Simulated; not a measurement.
Entries from a set of simulations; values are calculated unless marked as measured.

```cif
data_bitei
_symmetry_space_group_name_H-M 'P3m1'
_symmetry_Int_Tables_number 156
_cell_length_a 4.3391
_cell_length_b 4.3391
_cell_length_c 6.8540
_cell_angle_alpha 90.000
_cell_angle_beta 90.000
_cell_angle_gamma 120.000
_cell_volume 111.76
loop_
_atom_site_label
_atom_site_type_symbol
_atom_site_symmetry_multiplicity
_atom_site_Wyckoff_symbol
_atom_site_fract_x
_atom_site_fract_y
_atom_site_fract_z
_atom_site_occupancy
Bi1 Bi 1 a 0.00000 0.00000 0.92104 1
Te1 Te 1 c 0.66667 0.33333 0.67494 1
I1 I 1 b 0.33333 0.66667 0.22332 1
_calc_subject 'BiTeI (P3m1): band gap by G0W0 on HSE06'
_calc_method 'G0W0 on HSE06, plane waves, PAW; PAW set soft_1 (and 1 further level or step)'
_calc_program 'unnamed code'
_calc_settings_of_one_run 'cutoff 420 eV, 6×6×2 k-mesh, PAW set soft 1, empty bands 333, screening cutoff 120 eV, screening contour deformation, QP bands (v2, c2)'
_calc_cost '2 runs, 75 s in all on 1 × NVIDIA H100 80GB HBM3 (shared by 6 runs) with 3 threads of AMD EPYC 7R13 (Zen 3), shared host (the runs of this entry)'
_calc_notes 'In doubt: masses and optical values from hybrid runs of this build are listed as unsure (in some of the runs), which bears on the screening that GW takes from such a start. Geometry: measured lattice cell, ions relaxed with LDA; the structure entry is the Materials Project’s. Limits: no spin-orbit coupling. Two runs of this series at another level, not shown as steps, test spin-orbit coupling. LDA+SOC against LDA: 0.220 − 1.072 = −0.852 eV. Mesh, set of files and cutoff are the same, but the conduction bottom lies at another k point, so this need not be the shift of one pair of states. The spin-orbit run sees mesh and listed points alone, so its gap is an upper bound: the coupling can move an edge off these points, the more so as this crystal has no centre of inversion, and the change over the zone, its sign included where it is small, is not known. The order of the bands was not checked, so with a gap cut this far they may have crossed. The differences hold parts that these runs do not separate: finite bands, cutoffs and mesh, points of the zone that were not corrected, the start of G0W0, spin-orbit coupling missing from it, static nuclei, no electron-hole attraction, and what each experiment reads as the gap. How much each gives is not known from the steps shown.'
_calc_hse06_gap_over_mesh_and_listed_points '1.649 eV, from k = (0.033, 0.033, 0.500) to k = (0.000, 0.000, 0.500)'
_calc_g0w0_hse06_gap_over_10_of_14_irreducible_mesh_points '1.829 eV, direct, at k = (0.000, 0.000, -0.500)'
_calc_gw_settings '6×6×2 mesh, 333 empty bands, screening to 120 eV, PAW set soft_1 files'
_calc_known_limits 'finite bands, screening cutoff and k mesh; no spin-orbit coupling in G0W0'
```

[Paths, hosts, dates, memory and timing lines, banners, echoed tables and standing remarks are left out of the program output.]

[Logs are printed without paths, hosts, clocks, repeated set-up lines and the standing remarks that a program may print on its own settings, such as how far it seeks lower states.]

[Runs of the session that timed out or met a known fault of the program may be left out.]

[Cells called generated may have been cut or substituted from an entry of the Crystallography Open Database or the Materials Project.]

[Hosts, paths, dates, database ids (printed as entryN), source tags and the programs' standing remarks are cut or masked in the printed files.]
